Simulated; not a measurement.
# Mo_Al (+1) in a 54-atom cell of AlN (F-43m)

How does the lattice of AlN (F-43m) respond to Mo_Al at charge +1, and which states lie at the filling edge? The model is a cell of 54 host atoms with 1 Al taken out and 1 Mo put in.

Method: plane-wave PAW DFT, r2SCAN; relaxation and single points of a defect supercell at fixed charge in a uniform background.

### Step 1. Set-up

The cell holds 54 atoms: 26 Al, 27 N and 1 Mo. Cell: a = 9.269 Å, b = 9.269 Å, c = 9.269 Å, α = 60.0°, β = 60.0°, γ = 60.0°. It derives from AlN (space group F-43m). Nearest the centre at fractional (0.333, 0.667, 0.667): Mo35 at 0.00 Å, N34 at 1.89 Å, N30 at 1.89 Å, N18 at 1.89 Å, N36 at 1.89 Å, Al23 at 3.09 Å, Al31 at 3.09 Å, Al5 at 3.09 Å. The cell carries charge +1.

As a file:

```xyz
54
Lattice="0.0000 6.5542 6.5542 6.5542 0.0000 6.5542 6.5542 6.5542 0.0000" Properties=species:S:1:pos:R:3 pbc="T T T"
Al    0.0000    0.0000    0.0000
N     1.0924    1.0924    1.0924
Al    2.1847    2.1847    0.0000
N     3.2771    3.2771    1.0924
Al    4.3695    4.3695    0.0000
N     5.4618    5.4618    1.0924
Al    2.1847    0.0000    2.1847
N     3.2771    1.0924    3.2771
Al    4.3695    2.1847    2.1847
N     5.4618    3.2771    3.2771
Al    6.5542    4.3695    2.1847
N     7.6466    5.4618    3.2771
Al    4.3695    0.0000    4.3695
N     5.4618    1.0924    5.4618
Al    6.5542    2.1847    4.3695
N     7.6466    3.2771    5.4618
Al    8.7389    4.3695    4.3695
N     9.8313    5.4618    5.4618
Al    0.0000    2.1847    2.1847
N     1.0924    3.2771    3.2771
Al    2.1847    4.3695    2.1847
N     3.2771    5.4618    3.2771
Al    4.3695    6.5542    2.1847
N     5.4618    7.6466    3.2771
Al    2.1847    2.1847    4.3695
N     3.2771    3.2771    5.4618
Al    4.3695    4.3695    4.3695
N     5.4618    5.4618    5.4618
Al    6.5542    6.5542    4.3695
N     7.6466    7.6466    5.4618
Al    4.3695    2.1847    6.5542
N     5.4618    3.2771    7.6466
Al    6.5542    4.3695    6.5542
N     7.6466    5.4618    7.6466
Mo    8.7389    6.5542    6.5542
N     9.8313    7.6466    7.6466
Al    0.0000    4.3695    4.3695
N     1.0924    5.4618    5.4618
Al    2.1847    6.5542    4.3695
N     3.2771    7.6466    5.4618
Al    4.3695    8.7389    4.3695
N     5.4618    9.8313    5.4618
Al    2.1847    4.3695    6.5542
N     3.2771    5.4618    7.6466
Al    4.3695    6.5542    6.5542
N     5.4618    7.6466    7.6466
Al    6.5542    8.7389    6.5542
N     7.6466    9.8313    7.6466
Al    4.3695    4.3695    8.7389
N     5.4618    5.4618    9.8313
Al    6.5542    6.5542    8.7389
N     7.6466    7.6466    9.8313
Al    8.7389    8.7389    8.7389
N     9.8313    9.8313    9.8313
```

Screening for the image-charge correction: ε∞ = 4.64, ε0 = 8.51, computed on the host (DFPT, PBEsol, on the r2SCAN cell), and a cell off the functional's own equilibrium shifts the ionic part.

The cell's shortest repeat is 9.3 Å.

### Step 2. Relaxation, r2SCAN

Each atom starts 0.05 Å or so off its site in a random direction: a symmetric start keeps its symmetry, and would miss off-centre moves and Jahn–Teller distortions. Forces are taken at one point at (¼, ¼, ¼). The cell holds 1 electron fewer than the neutral one, with a uniform background that keeps it neutral on the whole.

File qp1.relax/input.yaml:

```yaml
crystal:
  lattice:
    - [0.0, 6.55418986, 6.55418986]
    - [6.55418986, 0.0, 6.55418986]
    - [6.55418986, 6.55418986, 0.0]
  atoms:
    - { symbol: Al, position: [0.0, 0.0, 0.0] }
    - { symbol: "N", position: [0.08333333, 0.08333333, 0.08333333] }
    - { symbol: Al, position: [0.0, 0.0, 0.33333333] }
    - { symbol: "N", position: [0.08333333, 0.08333333, 0.41666667] }
    - { symbol: Al, position: [0.0, 0.0, 0.66666667] }
    - { symbol: "N", position: [0.08333333, 0.08333333, 0.75] }
    - { symbol: Al, position: [0.0, 0.33333333, 0.0] }
    - { symbol: "N", position: [0.08333333, 0.41666667, 0.08333333] }
    - { symbol: Al, position: [0.0, 0.33333333, 0.33333333] }
    - { symbol: "N", position: [0.08333333, 0.41666667, 0.41666667] }
    - { symbol: Al, position: [0.0, 0.33333333, 0.66666667] }
    - { symbol: "N", position: [0.08333333, 0.41666667, 0.75] }
    - { symbol: Al, position: [0.0, 0.66666667, 0.0] }
    - { symbol: "N", position: [0.08333333, 0.75, 0.08333333] }
    - { symbol: Al, position: [0.0, 0.66666667, 0.33333333] }
    - { symbol: "N", position: [0.08333333, 0.75, 0.41666667] }
    - { symbol: Al, position: [0.0, 0.66666667, 0.66666667] }
    - { symbol: "N", position: [0.08333333, 0.75, 0.75] }
    - { symbol: Al, position: [0.33333333, 0.0, 0.0] }
    - { symbol: "N", position: [0.41666667, 0.08333333, 0.08333333] }
    - { symbol: Al, position: [0.33333333, 0.0, 0.33333333] }
    - { symbol: "N", position: [0.41666667, 0.08333333, 0.41666667] }
    - { symbol: Al, position: [0.33333333, 0.0, 0.66666667] }
    - { symbol: "N", position: [0.41666667, 0.08333333, 0.75] }
    - { symbol: Al, position: [0.33333333, 0.33333333, 0.0] }
    - { symbol: "N", position: [0.41666667, 0.41666667, 0.08333333] }
    - { symbol: Al, position: [0.33333333, 0.33333333, 0.33333333] }
    - { symbol: "N", position: [0.41666667, 0.41666667, 0.41666667] }
    - { symbol: Al, position: [0.33333333, 0.33333333, 0.66666667] }
    - { symbol: "N", position: [0.41666667, 0.41666667, 0.75] }
    - { symbol: Al, position: [0.33333333, 0.66666667, 0.0] }
    - { symbol: "N", position: [0.41666667, 0.75, 0.08333333] }
    - { symbol: Al, position: [0.33333333, 0.66666667, 0.33333333] }
    - { symbol: "N", position: [0.41666667, 0.75, 0.41666667] }
    - { symbol: Mo, position: [0.33333333, 0.66666667, 0.66666667] }
    - { symbol: "N", position: [0.41666667, 0.75, 0.75] }
    - { symbol: Al, position: [0.66666667, 0.0, 0.0] }
    - { symbol: "N", position: [0.75, 0.08333333, 0.08333333] }
    - { symbol: Al, position: [0.66666667, 0.0, 0.33333333] }
    - { symbol: "N", position: [0.75, 0.08333333, 0.41666667] }
    - { symbol: Al, position: [0.66666667, 0.0, 0.66666667] }
    - { symbol: "N", position: [0.75, 0.08333333, 0.75] }
    - { symbol: Al, position: [0.66666667, 0.33333333, 0.0] }
    - { symbol: "N", position: [0.75, 0.41666667, 0.08333333] }
    - { symbol: Al, position: [0.66666667, 0.33333333, 0.33333333] }
    - { symbol: "N", position: [0.75, 0.41666667, 0.41666667] }
    - { symbol: Al, position: [0.66666667, 0.33333333, 0.66666667] }
    - { symbol: "N", position: [0.75, 0.41666667, 0.75] }
    - { symbol: Al, position: [0.66666667, 0.66666667, 0.0] }
    - { symbol: "N", position: [0.75, 0.75, 0.08333333] }
    - { symbol: Al, position: [0.66666667, 0.66666667, 0.33333333] }
    - { symbol: "N", position: [0.75, 0.75, 0.41666667] }
    - { symbol: Al, position: [0.66666667, 0.66666667, 0.66666667] }
    - { symbol: "N", position: [0.75, 0.75, 0.75] }
  host:
    repeats: [3, 3, 3]
    atoms:
      - { symbol: Al, position: [0.0, 0.0, 0.0] }
      - { symbol: "N", position: [0.25, 0.25, 0.25] }
total_charge: 1
basis:
  ecutwfc: 500
  xc_grid: 2
hamiltonian:
  xc: r2scan
  pseudopotentials: { kind: paw, paw: { folder: soft_1 } }
kpoints:
  mp_grid: { grid: [1, 1, 1], shift: [0.25, 0.25, 0.25] }
scf:
  occupations: { method: fixed }
  max_iter: 60
output:
  forces: true
  charged_corrections:
    epsilon: 4.64
    static_epsilon: 8.51
    defect_position: [0.333333, 0.666667, 0.666667]
relax:
  f_tol: 0.02
  max_steps: 80
  random_displacement: { amplitude: 0.05, seed: 8517 }
checkpoint:
  write: "../qp1.relax.run"
  compress: false
  write_wavefunctions: true
  write_every: 100000
```

Run with:

```console
dft run input.yaml --threads 4 --pin off --max-ram 7536MiB --backend cpu --events-out ev --progress --plain --runs-dir out
```

Numbers of over 12 decimals in the logs are rounded to 6 here.

The program printed:

```text
[... repeated set-up lines and file paths are left out, and long positions are rounded to six places ...]
Engine: dft, aarch64-unknown-linux-gnu
Pseudopotentials: kind: paw
Pseudopotential: Al, paw, valence charge 3, recommended cutoff 500 eV (meta_gga), soft_1/Al.paw
Pseudopotential: N, paw, valence charge 5, recommended cutoff 500 eV (meta_gga), soft_1/N.paw
Pseudopotential: Mo, paw, valence charge 14, recommended cutoff 500 eV (meta_gga), soft_1/Mo.paw
Functional definition: r2SCAN
  parameter k0 = 0.174
  parameter k1 = 0.065
  parameter a1 = 4.9479
  exchange = r2scan_x(k0 = k0, k1 = k1, a1 = a1)
  correlation = r2scan_c
Crystal: 54 atoms, lattice volume = 563.102 Å³
Basis set: ecut = 500 eV, 14331 PW (Γ), exchange–correlation on 144×144×144 points (8 copies of the dense FFT grid, shifted against one another)
Bands: 167, of which v1, the nominal top of the filled ones, is band 113 counted from 1 (112 counted from 0)
Symmetry: 1 space group operations
k-points: 1
Non-local potential: Al, projectors of the file, l = 0: 2, l = 1: 2, l = 2: 1
Non-local potential: N, projectors of the file, l = 0: 2, l = 1: 2, l = 2: 1
Non-local potential: Mo, projectors of the file, l = 0: 3, l = 1: 2, l = 2: 2, l = 3: 1
PAW form: soft (Blöchl's): semilocal exchange-correlation on the pseudo side does not see the compensation charge
PAW frozen core: Al, regenerated for the run's functional (the file was generated under x = pbe(κ = 0.804, μ = 0.219515), c = pbe(β = 0.066725))
PAW frozen core: N, regenerated for the run's functional (the file was generated under x = pbe(κ = 0.804, μ = 0.219515), c = pbe(β = 0.066725))
PAW frozen core: Mo, regenerated for the run's functional (the file was generated under x = pbe(κ = 0.804, μ = 0.219515), c = pbe(β = 0.066725))
PAW one-centre angular grid: Al, 302 points (default); XC on 160 Gauss nodes
PAW one-centre angular grid: N, 302 points (default); XC on 160 Gauss nodes
PAW one-centre angular grid: Mo, 590 points (default); XC on 160 Gauss nodes
Initial density: superposition of atomic densities (chi_scale 0.1, normalization cell, long waves kept (reshape's long-wave potential 0.05 eV rms))
Initial wavefunctions: pseudopotential atomic-orbital guess
Functional: x = r2scan, c = r2scan; τ floored in thin density (d = 2e-4 eV/Å³)
SCF iter   1: F=—  HF=-29526.902505 eV  |F-HF|=—  |Δ(HF+E_count)|=         —  Δρ=1.43e-1  dr2=1.41e2  dr2_τ=1.57e1  ethr=3.10e-3  ⟨swp⟩=5.0  Hψ=536  notcnv=0  defer=49
preconditioner: auto → Resta (q_TF=auto, 2.343 Å⁻¹)  ε∞=3.4  [insulator: Δε(μ)=0.064 eV  Ē_g=14.987 eV  n_scr=112 (ndim 8)  ℏωp=23.1 eV  f_vac=0.000  ε∞_Penn≈3.4]
SCF iter   2: F=—  HF=-29492.776589 eV  |F-HF|=—  |Δ(HF+E_count)|=    3.41e1  Δρ=5.51e-2  dr2=1.24e1  dr2_τ=3.95e0  ethr=3.10e-3  ⟨swp⟩=4.0  Hψ=409  notcnv=0  defer=50
SCF iter   3: F=—  HF=-29495.014184 eV  |F-HF|=—  |Δ(HF+E_count)|=    2.24e0  Δρ=3.46e-2  dr2=4.48e0  dr2_τ=6.12e-1  ethr=3.10e-3  ⟨swp⟩=3.0  Hψ=302  notcnv=0  defer=49
SCF iter   4: F=—  HF=-29495.130576 eV  |F-HF|=—  |Δ(HF+E_count)|=   1.16e-1  Δρ=2.41e-2  dr2=1.87e0  dr2_τ=2.96e-1  ethr=1.98e-3  ⟨swp⟩=2.0  Hψ=291  notcnv=0  defer=50
SCF iter   5: F=—  HF=-29495.220423 eV  |F-HF|=—  |Δ(HF+E_count)|=   8.98e-2  Δρ=1.84e-2  dr2=9.65e-1  dr2_τ=1.35e-1  ethr=8.28e-4  ⟨swp⟩=2.0  Hψ=235  notcnv=0  defer=52
SCF iter   6: F=—  HF=-29495.139386 eV  |F-HF|=—  |Δ(HF+E_count)|=   8.10e-2  Δρ=1.50e-2  dr2=6.17e-1  dr2_τ=3.87e-2  ethr=4.27e-4  ⟨swp⟩=2.0  Hψ=124  notcnv=0  defer=49
SCF iter   7: F=—  HF=-29495.176158 eV  |F-HF|=—  |Δ(HF+E_count)|=   3.68e-2  Δρ=2.04e-2  dr2=1.15e0  dr2_τ=1.23e-1  ethr=2.73e-4  ⟨swp⟩=2.0  Hψ=289  notcnv=0  defer=52
SCF iter   8: F=—  HF=-29495.205208 eV  |F-HF|=—  |Δ(HF+E_count)|=   2.90e-2  Δρ=2.07e-2  dr2=1.18e0  dr2_τ=5.09e-2  ethr=2.73e-4  ⟨swp⟩=2.0  Hψ=122  notcnv=0  defer=46
SCF iter   9: F=—  HF=-29495.125365 eV  |F-HF|=—  |Δ(HF+E_count)|=   7.98e-2  Δρ=1.80e-2  dr2=9.02e-1  dr2_τ=5.21e-2  ethr=2.73e-4  ⟨swp⟩=2.0  Hψ=123  notcnv=0  defer=47
SCF iter  10: F=—  HF=-29495.139208 eV  |F-HF|=—  |Δ(HF+E_count)|=   1.38e-2  Δρ=1.52e-2  dr2=6.40e-1  dr2_τ=7.31e-2  ethr=2.73e-4  ⟨swp⟩=2.0  Hψ=123  notcnv=0  defer=48
[...]
SCF iter  51: F=—  HF=-29495.100122 eV  |F-HF|=—  |Δ(HF+E_count)|=   3.18e-3  Δρ=6.44e-3  dr2=1.14e-1  dr2_τ=8.95e-3  ethr=8.24e-5  ⟨swp⟩=1.0  Hψ=121  notcnv=0  defer=46
SCF iter  52: F=—  HF=-29495.100248 eV  |F-HF|=—  |Δ(HF+E_count)|=   1.26e-4  Δρ=7.90e-3  dr2=1.74e-1  dr2_τ=1.62e-2  ethr=5.06e-5  ⟨swp⟩=1.0  Hψ=121  notcnv=0  defer=46
SCF iter  53: F=—  HF=-29495.102865 eV  |F-HF|=—  |Δ(HF+E_count)|=   2.62e-3  Δρ=1.62e-2  dr2=7.32e-1  dr2_τ=5.54e-2  ethr=5.06e-5  ⟨swp⟩=1.0  Hψ=121  notcnv=0  defer=46  recentre
SCF iter  54: F=—  HF=-29495.100050 eV  |F-HF|=—  |Δ(HF+E_count)|=   2.82e-3  Δρ=6.87e-3  dr2=1.31e-1  dr2_τ=9.48e-3  ethr=5.06e-5  ⟨swp⟩=1.0  Hψ=121  notcnv=0  defer=46
SCF iter  55: F=—  HF=-29495.100263 eV  |F-HF|=—  |Δ(HF+E_count)|=   2.14e-4  Δρ=8.27e-3  dr2=1.90e-1  dr2_τ=1.61e-2  ethr=5.06e-5  ⟨swp⟩=1.0  Hψ=121  notcnv=0  defer=46
SCF iter  56: F=—  HF=-29495.100173 eV  |F-HF|=—  |Δ(HF+E_count)|=   9.05e-5  Δρ=5.82e-3  dr2=9.49e-2  dr2_τ=8.01e-3  ethr=5.06e-5  ⟨swp⟩=1.0  Hψ=121  notcnv=0  defer=46
SCF iter  57: F=—  HF=-29495.102381 eV  |F-HF|=—  |Δ(HF+E_count)|=   2.21e-3  Δρ=1.52e-2  dr2=6.44e-1  dr2_τ=5.80e-2  ethr=4.20e-5  ⟨swp⟩=1.0  Hψ=121  notcnv=0  defer=46  recentre
SCF iter  58: F=—  HF=-29495.101284 eV  |F-HF|=—  |Δ(HF+E_count)|=   1.10e-3  Δρ=1.35e-2  dr2=5.10e-1  dr2_τ=4.63e-2  ethr=4.20e-5  ⟨swp⟩=1.0  Hψ=292  notcnv=0
SCF iter  59: F=—  HF=-29495.101867 eV  |F-HF|=—  |Δ(HF+E_count)|=   5.84e-4  Δρ=1.37e-2  dr2=5.22e-1  dr2_τ=4.73e-2  ethr=4.20e-5  ⟨swp⟩=1.0  Hψ=292  notcnv=0
SCF iter  60: F=—  HF=-29495.101378 eV  |F-HF|=—  |Δ(HF+E_count)|=   4.90e-4  Δρ=1.27e-2  dr2=4.48e-1  dr2_τ=4.06e-2  ethr=4.20e-5  ⟨swp⟩=1.0  Hψ=292  notcnv=0
Error: did not converge after 60 iterations: dr2 = 4.48e-1 (threshold 1.00e-5), under the density mixer `msr1`, which `scf.mixing.algorithm: auto` chose by the deck's other keys (type `scf.mixing.algorithm: msr1` to keep it); [...]
```

Elapsed: 37 s, on 4 threads of Arm Neoverse V1, shared host; peak memory 1.1 GiB.

Residual by cycle:

cycle, log10 residual and a bar from the least value:
```
        1        2.1 ##############################
        6       -0.2 #####
       12       -0.3 ####
       17       -0.3 ####
       22       -0.3 ####
       28       -0.3 #####
       33       -0.3 ####
       39       -0.1 ######
       44       -0.4 ####
       49       -0.7 
       55       -0.7 
       60       -0.3 ####
```

No converged result was reached; the numbers in the log don't describe the system.

After 60 cycles the residual stands at 0.45, against 0.48 at cycle 31 and a least value of 0.095. The cap of 60 cycles in the input ended the loop.

The program's message: “Error: did not converge after 60 iterations: dr2 = 4.48e-1 (threshold 1.00e-5), under the density mixer `msr1`, which `scf.mixing.algorithm: auto` chose by the deck's other keys (type `scf.mixing.algo …”

[end of part 1 of 3]

[Logs are printed without paths, hosts, clocks, repeated set-up lines and the standing remarks that a program may print on its own settings, such as how far it seeks lower states.]

[Hosts, paths, dates, database ids (printed as entryN), source tags and the programs' standing remarks are cut or masked in the printed files.]

[A defect's name tells the site on which it was built; relaxed atoms can leave that site.]

[For some hosts the program warned that the k-mesh of the response run may be too coarse for force constants and the static dielectric constant; such warnings are not shown here.]
